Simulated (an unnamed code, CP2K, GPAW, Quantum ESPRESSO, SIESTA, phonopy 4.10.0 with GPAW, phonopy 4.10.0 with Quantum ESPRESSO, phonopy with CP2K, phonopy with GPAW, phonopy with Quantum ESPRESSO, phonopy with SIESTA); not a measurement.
**BaTiO3 (Pm-3m): frozen phonons in the unit cell**

Wanted: relaxed cell and Γ modes of BaTiO3 (Pm-3m), from more than one program.

Method: DFT LDA, scalar-relativistic, plane waves, PAW (first level), in the unnamed code.

Report form: the programs' logs are mostly left out.

## Step 1: The starting structure

The structure is cubic, space group Pm-3m (No. 221). Conventional cell: a = 4.006 Å, b = 4.006 Å, c = 4.006 Å, α = 90.00°, β = 90.00°, γ = 90.00°. Nearest to Ba lie 12 O at 2.83 Å. Nearest to Ti lie 6 O at 2.00 Å. Nearest to O lie 2 Ti at 2.00 Å and 4 Ba at 2.83 Å. Farther neighbours and most contacts between anions are not listed.

## Step 2: A probe with smearing

A cheap run with smearing and empty bands tells whether the crystal has a gap, which sets the smearing width and the k meshes later on.

input.yaml

```yaml
crystal:
  lattice:
    - [4.006, 0.0, 0.0]
    - [0.0, 4.006, 0.0]
    - [0.0, 0.0, 4.006]
  atoms:
    - { symbol: Ba, position: [0.5, 0.5, 0.5] }
    - { symbol: Ti, position: [0.0, 0.0, 0.0] }
    - { symbol: O, position: [0.5, 0.0, 0.0] }
    - { symbol: O, position: [0.0, 0.5, 0.0] }
    - { symbol: O, position: [0.0, 0.0, 0.5] }
kpoints:
  mp_grid: { grid: [4, 4, 4] }
hamiltonian:
  xc: lda
scf:
  occupations: { method: gaussian, width: 0.1 }
output:
  forces: true
  stress: true
  eigenvalues: true
```

Run with:

```bash
$ dft run input.yaml --threads 4 --pin off --max-ram 9216MiB --backend cpu --events-out ev --progress --plain --runs-dir out
```

Elapsed: 0.44 s, on 4 threads of Intel Xeon Platinum 8488C (Sapphire Rapids), shared host; peak memory 0.4 GiB; 1.1 s of CPU time.

Numbers from this step:

* pressure: -9.320 GPa
* gap on the k-mesh: 1.702 eV
* volume per atom: 12.86 Å³

A gap of 1.7 eV opens on this mesh, so the crystal is taken as an insulator; the start stands at -9.3 GPa.

## Step 3: Rough relaxation

The start is far from rest, so a first relaxation with loose thresholds takes it most of the way.

input.yaml: that of step 2 with these lines changed.

```diff
@@ -12,3 +12,3 @@
 kpoints:
-  mp_grid: { grid: [4, 4, 4] }
+  mp_grid: { grid: [6, 6, 6] }
 hamiltonian:
@@ -21 +21,6 @@
   eigenvalues: true
+relax:
+  adjacent_minimum: "off"
+  f_tol: 0.05
+  max_steps: 80
+  cell: { stress_tol: 0.5 }
```

Elapsed: 2.1 s, on 4 threads; peak memory 0.45 GiB; 6.7 s of CPU time.

The steps of the relaxation:

```
step  energy less that of the first step (eV)  largest force component (eV/Å)  pressure (GPa)  volume (Å³)
   1                                   0.0000                          0.0000           -9.36        64.29
   2                                  -0.1159                          0.0000            1.33        60.62
   3                                  -0.1154                          0.0000           -0.11        61.05
  4*                                  -0.1035                          0.0000           -0.45        61.05
```

Relaxation steps marked * repeat the geometry before them on a plane-wave basis chosen anew for their cell, so energy and pressure can jump there.

Forces are held to the 48 operations that the run works with; a distortion that breaks them can't arise in this run.

```
conventional cell, symmetrised  before  after  change
                         a (Å)   4.006  3.938  -1.7 %
                         b (Å)   4.006  3.938  -1.7 %
                         c (Å)   4.006  3.938  -1.7 %
              volume (Å³/atom)   12.86  12.21  -5.0 %
```

The relaxed structure:

```xyz
5
Lattice="3.9375 0.0000 0.0000 0.0000 3.9375 0.0000 0.0000 0.0000 3.9375" Properties=species:S:1:pos:R:3 pbc="T T T"
Ba    1.9688    1.9688    1.9688
Ti    0.0000    0.0000    0.0000
O     1.9688    0.0000    0.0000
O     0.0000    1.9688    0.0000
O     0.0000    0.0000    1.9688
```

Worked out from the results:

| Property | Result |
| --- | --- |
| pressure | -0.4493 GPa |
| gap on the k-mesh | 1.823 eV |
| volume per atom | 12.21 Å³ |

## Step 4: Relaxation

Harmonic phonons need atoms free of forces, and the cell at zero pressure is wanted, so the reference level first brings cell and atoms to rest.

input.yaml: that of step 3 with these lines changed.

```diff
@@ -2,5 +2,5 @@
   lattice:
-    - [4.006, 0.0, 0.0]
-    - [0.0, 4.006, 0.0]
-    - [0.0, 0.0, 4.006]
+    - [3.9375373132, 0.0, 0.0]
+    - [0.0, 3.9375373132, 0.0]
+    - [0.0, 0.0, 3.9375373132]
   atoms:
@@ -16,3 +16,3 @@
 scf:
-  occupations: { method: gaussian, width: 0.1 }
+  occupations: { method: gaussian, width: 0.02 }
 output:
@@ -23,4 +23,4 @@
   adjacent_minimum: "off"
-  f_tol: 0.05
+  f_tol: 0.005
   max_steps: 80
-  cell: { stress_tol: 0.5 }
+  cell: { stress_tol: 0.05 }
```

Wall time 1.6 s (4 threads); peak memory 0.46 GiB.

Little changed from the start: no atom moved by 0.005 Å and no cell edge by 0.1 %.

Numbers from this step:

| Quantity | Value |
| --- | --- |
| pressure | 0.01752 GPa |
| gap on the k-mesh | 1.827 eV |
| volume per atom | 12.18 Å³ |

## Step 5: Tight relaxation

Linear response wants forces and stress near zero, so the relaxation is tightened. Mesh or smearing change with it, which can move the cell a little.

input.yaml

```yaml
crystal:
  lattice:
    - [3.934396862, 0.0, 0.0]
    - [0.0, 3.934396862, 0.0]
    - [0.0, 0.0, 3.934396862]
  atoms:
    - { symbol: Ba, position: [0.5, 0.5, 0.5] }
    - { symbol: Ti, position: [0.0, 0.0, 0.0] }
    - { symbol: O, position: [0.5, 0.0, 0.0] }
    - { symbol: O, position: [0.0, 0.5, 0.0] }
    - { symbol: O, position: [0.0, 0.0, 0.5] }
kpoints:
  mp_grid: { grid: [6, 6, 6] }
hamiltonian:
  xc: lda
scf:
  occupations: { method: fixed }
output:
  forces: true
  stress: true
  eigenvalues: true
relax:
  adjacent_minimum: "off"
  f_tol: 0.001
  max_steps: 60
  cell: { stress_tol: 0.01 }
```

Elapsed: 1.6 s, on 4 threads; peak memory 0.44 GiB; 5.2 s of CPU time.

Little changed from the start: no atom moved by 0.005 Å and no cell edge by 0.1 %.

Numbers from this step:

```
pressure : -6.16e-4 GPa
```

The pressure is down to 6.2e-4 GPa, small enough for phonons.

## Step 6: Reference phonons by linear response

Linear response needs no supercell and no finite shift, so it serves as the reference. The response to a field is asked too, for the Born charges and infrared strengths.

input.yaml

```yaml
crystal:
  lattice:
    - [3.9345182367, 0.0, 0.0]
    - [0.0, 3.9345182367, 0.0]
    - [0.0, 0.0, 3.9345182367]
  atoms:
    - { symbol: Ba, position: [0.5, 0.5, 0.5] }
    - { symbol: Ti, position: [0.0, 0.0, 0.0] }
    - { symbol: O, position: [0.5, 0.0, 0.0] }
    - { symbol: O, position: [0.0, 0.5, 0.0] }
    - { symbol: O, position: [0.0, 0.0, 0.5] }
kpoints:
  mp_grid: { grid: [6, 6, 6] }
hamiltonian:
  xc: lda
scf:
  occupations: { method: fixed }
output:
  eigenvalues: true
phonons:
  method: dfpt
  dielectric: true
  rigid_motions: translations
```

It took 22 s on 4 threads; peak memory 0.89 GiB.

Numbers from this step:

* sum-rule residual before enforcement: 1.52e-4 eV/Å²
* miss of the charge sum rule: 0.001950 e
* estimated error of the dielectric tensor: 0.02145
* estimated error of the Born charges: 0.03166 e
* highest optical zone-centre mode (no LO-TO term): 479.7 cm⁻¹
* lowest optical zone-centre mode: -159.7 cm⁻¹
* mean high-frequency dielectric constant: 6.715
* largest Born charge in size (third of the trace): 7.341 e
* highest mode moved by the LO-TO term: 679.9 cm⁻¹

No LO-TO term; unit eigenvectors of the mass-weighted matrix. The modes at Γ (shares of kinetic energy by element, %) (negative means imaginary):

```
mode  frequency (cm⁻¹)  symmetry  Ba %  Ti %  O %
   1            -159.7       T1u     0    46   54
   2            -159.7       T1u     0    46   54
   3            -159.7       T1u     0    46   54
   4               0.0       T1u    59    21   21
   5               0.0       T1u    59    21   21
   6               0.0       T1u    59    21   21
   7             180.6       T1u    41    32   27
   8             180.6       T1u    41    32   27
   9             180.6       T1u    41    32   27
  10             282.8       T2u     0     0  100
  11             282.8       T2u     0     0  100
  12             282.8       T2u     0     0  100
  13             479.7       T1u     0     2   98
  14             479.7       T1u     0     2   98
  15             479.7       T1u     0     2   98
```

Displacements in mode 1 (-159.7 cm⁻¹), the largest set to 1:
```
Ba1  0.00  0.01  0.00
Ti2  0.00  0.70  0.04
O3   0.00 -0.61 -0.04
O4   0.00 -1.00 -0.04
O5   0.00 -0.61 -0.06
```

Displacements in mode 13 (479.7 cm⁻¹), the largest set to 1:
```
Ba1  0.00  0.00 -0.01
Ti2  0.00 -0.05  0.11
O3   0.00  0.31 -0.64
O4   0.00 -0.49 -0.64
O5   0.00  0.31  1.00
```

Transverse modes; imaginary modes left out. Infrared lines, with heights relative to the strongest:

```
position (cm⁻¹)  label  IR intensity ((D/Å)²/amu), degenerate modes summed, relative
            181    T1u                                                            51
            283    T2u                                                           0.0
            480    T1u                                                           100
```

The lowest optical mode at Γ is imaginary, 160i cm⁻¹.

## Step 7: Forces on displaced atoms, GPAW LDA

At the zone centre all cells move alike, so single atoms of the unit cell are moved, by 0.03 Å along the few directions that symmetry leaves unlike. Plane waves don't move with the atoms and converge with the cutoff; the PAW setups add fixed atomic parts.

This step: DFT LDA, scalar-relativistic, plane waves, GPAW PAW setups (GPAW 26.7.0).

forces.py

```python
import os
import numpy as np
from ase.io import read, write
from gpaw import GPAW, PW, FermiDirac
from glob import glob
from ase.parallel import parprint, world

def calculator(label):
    return GPAW(mode=PW(400), xc='LDA', kpts={'size': (6, 6, 6), 'gamma': True}, occupations=FermiDirac(0.01),
                convergence={'forces': 1e-4, 'density': 1e-7}, maxiter=200, txt=label + '.txt')

forces = []
for name in sorted(glob('POSCAR-*')):
    atoms = read(name, format='vasp')
    atoms.calc = calculator(name.replace('POSCAR', 'disp'))
    forces.append(atoms.get_forces())
    parprint(name, 'energy', round(atoms.get_potential_energy(), 6), 'eV  largest force', round(float(abs(forces[-1]).max()), 5), 'eV/A', flush=True)
if world.rank == 0:
    np.save('forces.npy', np.array(forces))
```

POSCAR

```
Ba Ti O 
 1.0000000000000000
     3.9345182367053648    0.0000000000000000    0.0000000000000000
     0.0000000000000000    3.9345182367053648    0.0000000000000000
     0.0000000000000000    0.0000000000000000    3.9345182367053648
 Ba  Ti  O  
   1   1   3
Direct
  0.5000000000000000  0.5000000000000000  0.5000000000000000
  0.0000000000000000  0.0000000000000000 -0.0000000000000000
  0.5000000000000000 -0.0000000000000000 -0.0000000000000000
  0.0000000000000000  0.5000000000000000 -0.0000000000000000
  0.0000000000000000  0.0000000000000000  0.5000000000000000
```

displace.py

```python
import phonopy
from phonopy.interface.calculator import read_crystal_structure, write_supercells_with_displacements

cell, info = read_crystal_structure('POSCAR', interface_mode='vasp')
ph = phonopy.Phonopy(cell, supercell_matrix=[1, 1, 1], primitive_matrix='P')
ph.generate_displacements(distance=0.03)
write_supercells_with_displacements('vasp', ph.supercell, ph.supercells_with_displacements)
ph.save('phonopy_disp.yaml')
print(len(ph.supercells_with_displacements), 'displaced supercells of', len(ph.supercell), 'atoms')
```

Run with:

```bash
$ python displace.py
$ mpirun -n 4 gpaw python forces.py
```

Numbers from this step:

```yaml
net_force_left_over_by_displaced_cell: 9.00e-5, 5.20e-4, 0.00121 eV/Å
```

The largest force components lie between 0.14 and 0.22 eV/Å.

## Step 8: Force constants by phonopy, GPAW LDA

Forces over shifts give the constants, symmetry fills in the rest, and the drift of the forces is removed so that the acoustic modes vanish at Γ.

phonons.py

```python
import numpy as np
import phonopy

ph = phonopy.load('phonopy_disp.yaml', produce_fc=False, is_nac=False)
f = np.load('forces.npy')
ph.forces = f - f.mean(axis=1, keepdims=True)
ph.produce_force_constants()
ph.symmetrize_force_constants()
ph.run_qpoints([[0, 0, 0]])
print('THz', np.round(ph.qpoints.frequencies[0], 3))
ph.set_irreps([0, 0, 0], degeneracy_tolerance=0.05)
ph.show_irreps()
```

Run with:

```bash
$ python phonons.py
```

Numbers from this step:

* highest optical zone-centre mode (no LO-TO term): 500.8 cm⁻¹
* lowest optical zone-centre mode: -196 cm⁻¹

No LO-TO term; unit eigenvectors of the mass-weighted matrix. Modes at Γ, with each element's share of the kinetic energy (negative means imaginary):

```
mode  frequency (cm⁻¹)  symmetry  Ba %  Ti %  O %
   1            -196.0       T1u     0    46   53
   2            -196.0       T1u     0    46   53
   3            -196.0       T1u     0    46   53
   4               0.0       T1u    59    21   21
   5               0.0       T1u    59    21   21
   6               0.0       T1u    59    21   21
   7             187.2       T1u    41    31   28
   8             187.2       T1u    41    31   28
   9             187.2       T1u    41    31   28
  10             289.1       T2u     0     0  100
  11             289.1       T2u     0     0  100
  12             289.1       T2u     0     0  100
  13             500.8       T1u     0     2   98
  14             500.8       T1u     0     2   98
  15             500.8       T1u     0     2   98
```

Displacements in mode 2 (-196.0 cm⁻¹), the largest set to 1:
```
Ba1  0.00  0.01  0.00
Ti2  0.02  0.69  0.13
O3  -0.02 -0.57 -0.11
O4  -0.01 -1.00 -0.11
O5  -0.01 -0.57 -0.19
```

Displacements in mode 15 (500.8 cm⁻¹), the largest set to 1:
```
Ba1  0.00  0.00  0.00
Ti2  0.00 -0.04  0.12
O3   0.00  0.22 -0.67
O4   0.00 -0.33 -0.67
O5   0.00  0.22  1.00
```

The highest optical mode goes from 480 cm⁻¹ in the first level to 501 cm⁻¹ in the same cell.

## Step 9: The two compared: unnamed-code LDA and GPAW LDA 400

Both runs label their modes, so like is set beside like.

Worked out from the results:

```yaml
root_mean_square_difference: 21.48 cm⁻¹
largest_difference: 36.3 cm⁻¹
```

Optical modes, paired by symmetry label. Frequencies side by side, by row:

```
q (reciprocal lattice)  mode  unnamed LDA (cm⁻¹)  GPAW LDA 400 (cm⁻¹)
                 0 0 0     1             -159.7                 -196
                 0 0 0     2             -159.7                 -196
                 0 0 0     3             -159.7                 -196
                 0 0 0     7              180.6                187.2
                 0 0 0     8              180.6                187.2
                 0 0 0     9              180.6                187.2
                 0 0 0    10              282.8                289.1
                 0 0 0    11              282.8                289.1
                 0 0 0    12              282.8                289.1
                 0 0 0    13              479.7                500.8
                 0 0 0    14              479.7                500.8
                 0 0 0    15              479.7                500.8
```

The largest difference on the solved modes is 36.3 cm⁻¹, 7.6 % of the first level's highest frequency, on a mode that goes from 160i to 196i cm⁻¹.

## Step 10: Forces on displaced atoms, Quantum ESPRESSO LDA

Plane waves with JTH PAW potentials: the basis doesn't move with the atoms and converges with the cutoff.

This step: DFT LDA, scalar-relativistic, plane waves, JTH PAW pseudopotentials (Quantum ESPRESSO 7.5).

forces.py

```python
import os
import numpy as np
from ase.io import read, write
from ase.calculators.espresso import Espresso, EspressoProfile
from glob import glob

def calculator(label):
    return Espresso(profile=EspressoProfile(command='mpirun -n 4 pw.x -nk 4', pseudo_dir=os.path.abspath('pseudo')), directory=label,
                    pseudopotentials={'Ba': 'Ba.upf', 'Ti': 'Ti.upf', 'O': 'O.upf'}, kpts=(6, 6, 6),
                    input_data=dict(ecutwfc=50.0, ecutrho=250.0, occupations='smearing', smearing='gaussian', degauss=0.002, conv_thr=1e-10,
                                    mixing_beta=0.7, electron_maxstep=200, tprnfor=True, tstress=False))

forces = []
for name in sorted(glob('POSCAR-*')):
    atoms = read(name, format='vasp')
    atoms.calc = calculator(name.replace('POSCAR', 'disp'))
    forces.append(atoms.get_forces())
    print(name, 'energy', round(atoms.get_potential_energy(), 6), 'eV  largest force', round(float(abs(forces[-1]).max()), 5), 'eV/A', flush=True)
np.save('forces.npy', np.array(forces))
```

POSCAR is that of step 7.

displace.py is that of step 7.

Run with:

```bash
$ python displace.py
$ python forces.py
```

Hardware: 4 MPI ranks.

The largest force components lie between 0.12 and 0.22 eV/Å.

## Step 11: Force constants by phonopy, Quantum ESPRESSO LDA

phonons.py is that of step 8.

Run with:

```bash
$ python phonons.py
```

Numbers from this step:

| Property | Result |
| --- | --- |
| highest optical zone-centre mode (no LO-TO term) | 482.9 cm⁻¹ |
| lowest optical zone-centre mode | -139.5 cm⁻¹ |

No LO-TO term; unit eigenvectors of the mass-weighted matrix. The modes at Γ (shares of kinetic energy by element, %) (negative means imaginary):

```
mode  frequency (cm⁻¹)  symmetry  Ba %  Ti %  O %
   1            -139.5       T1u     0    47   53
   2            -139.5       T1u     0    47   53
   3            -139.5       T1u     0    47   53
   4               0.0       T1u    59    21   21
   5               0.0       T1u    59    21   21
   6               0.0       T1u    59    21   21
   7             188.8       T1u    41    31   28
   8             188.8       T1u    41    31   28
   9             188.8       T1u    41    31   28
  10             290.2       T2u     0     0  100
  11             290.2       T2u     0     0  100
  12             290.2       T2u     0     0  100
  13             482.9       T1u     0     2   98
  14             482.9       T1u     0     2   98
  15             482.9       T1u     0     2   98
```

The highest optical mode goes from 480 cm⁻¹ in the first level to 483 cm⁻¹ in the same cell.

## Step 12: Side by side: unnamed-code LDA and Quantum ESPRESSO LDA JTH PAW 50

Numbers from this step:

- root-mean-square difference: 11.62 cm⁻¹
- largest difference: 20.2 cm⁻¹

Optical modes, paired by symmetry label. Frequencies side by side, by row:

```
q (reciprocal lattice)  mode  unnamed LDA (cm⁻¹)  Quantum ESPRESSO LDA JTH PAW 50 (cm⁻¹)
                 0 0 0     1             -159.7                                  -139.5
                 0 0 0     2             -159.7                                  -139.5
                 0 0 0     3             -159.7                                  -139.5
                 0 0 0     7              180.6                                   188.8
                 0 0 0     8              180.6                                   188.8
                 0 0 0     9              180.6                                   188.8
                 0 0 0    10              282.8                                   290.2
                 0 0 0    11              282.8                                   290.2
                 0 0 0    12              282.8                                   290.2
                 0 0 0    13              479.7                                   482.9
                 0 0 0    14              479.7                                   482.9
                 0 0 0    15              479.7                                   482.9
```

The largest difference on the solved modes is 20.2 cm⁻¹, 4.2 % of the first level's highest frequency, on a mode that goes from 160i to 140i cm⁻¹.

[end of part 1 of 2]

[Host names and launcher messages were left out of these logs when they were recorded.]

[Logs are printed without paths, hosts, clocks, repeated set-up lines and the standing remarks that a program may print on its own settings, such as how far it seeks lower states.]

[Hosts, paths, dates, database ids (printed as entryN), source tags and the programs' standing remarks are cut or masked in the printed files.]
